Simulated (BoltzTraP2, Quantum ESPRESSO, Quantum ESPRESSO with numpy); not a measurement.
# GaP: Seebeck coefficient, 600 K against p-type doping, fitted and tested on a withheld row

System: GaP, 1 Ga and 1 P in the cell, space group F-43m. Cell as run: a = 3.854, b = 3.854, c = 3.854 Å, angles 60.0, 60.0, 60.0°, 2 atoms. From the study “Carriers in GaP”.

Method: DFT LDA, scalar-relativistic, plane waves, PseudoDojo norm-conserving pseudopotentials (Quantum ESPRESSO 7.5). Settings shared by all rows: cutoff 80 Ry. The valence top is 3-fold degenerate, so holes have several branches whose masses depend on direction. Spin–orbit coupling, left out here, would split a branch off, which lowers the hole density of states and the p-type Seebeck coefficient. Semilocal functionals usually give gaps that are too small, and light masses that are too light along with them. Spin–orbit coupling is left out, which can shift and split bands of the heavier elements.

Boltzmann transport in rigid bands with a constant relaxation time, without phonon drag. Mean of the diagonal.

Computed values, one withheld:

| p-type doping (cm⁻³) | Seebeck coefficient, 600 K (μV/K) |
| --- | --- |
| 1.000e17 | 827.8 |
| 1.000e18 | 629.5 |
| 3.000e18 | ? |
| 1.000e19 | 431.4 |
| 3.000e19 | 337.4 |
| 1.000e20 | 236.3 |
| 3.000e20 | 150.3 |
| 1.000e21 | 80.1 |

Choose a law, fit it, and give the withheld Seebeck coefficient, 600 K (p-type doping = 3.000e18 cm⁻³).

**Law.** For a non-degenerate semiconductor the Seebeck coefficient moves by (k/e) ln 10 = 198 μV/K for each decade of carriers, a straight line in log10 n. Only rows with |S| over 200 μV/K (a picked bound, near the onset of degeneracy) and past any maximum of |S| are used. In symbols, S = c0 + c1 log10 n, with Seebeck coefficient, 600 K in μV/K.

**Fit.** Least squares on 5 rows: the means are 18.6954 for log10 n and 492.48 for the value; the sums about the means are Sxx = 5.76362 and Sxy = -1137.81. So c1 = Sxy/Sxx = -197.413 and c0 = 492.48 − c1 × 18.6954 = 4183.19.

| p-type doping (cm⁻³) | log10 n | computed | fit | computed − fit |
| --- | --- | --- | --- | --- |
| 1.000e17 | 17 | 827.8 | 827.17 | 0.63 |
| 1.000e18 | 18 | 629.5 | 629.76 | -0.26 |
| 1.000e19 | 19 | 431.4 | 432.34 | -0.94 |
| 3.000e19 | 19.477 | 337.4 | 338.18 | -0.78 |
| 1.000e20 | 20 | 236.3 | 234.93 | 1.37 |

The slope is -197 μV/K a decade, 100 % of the non-degenerate 198.

**Prediction.** At p-type doping = 3.000e18 cm⁻³, log10 n = 18.477, so the law predicts 535.59 μV/K. The computed value is 534.9 μV/K, 0.69 below the prediction (0.1 % of it). The row lies between fitted rows, so this is an interpolation. The miss is smaller than the rms residual of the fit, 0.88.

Wall times in the study that this comes from, which may hold more runs than are used here (Quantum ESPRESSO's pw.x, LDA, GaP, 2 atoms, cutoff 80 Ry), all on 8 MPI ranks of Arm Neoverse V2, shared host:

| run | k-mesh | dense mesh | runs | wall time |
| --- | --- | --- | --- | --- |
| SCF | 6×6×6 | – | 1 | 2 s |
| SCF | 8×8×8 | – | 1 | 4.3 s |
| states at fixed density | 20×20×20 | 20×20×20 | 1 | 19 s |
| bands at fixed density | – | – | 3 | 2.3 to 19 s each |

Each time is that of one step. Some steps read the files of earlier runs, which need not all be listed here.

[Hosts, paths, dates, database ids (printed as entryN), source tags and the programs' standing remarks are cut or masked in the printed files.]
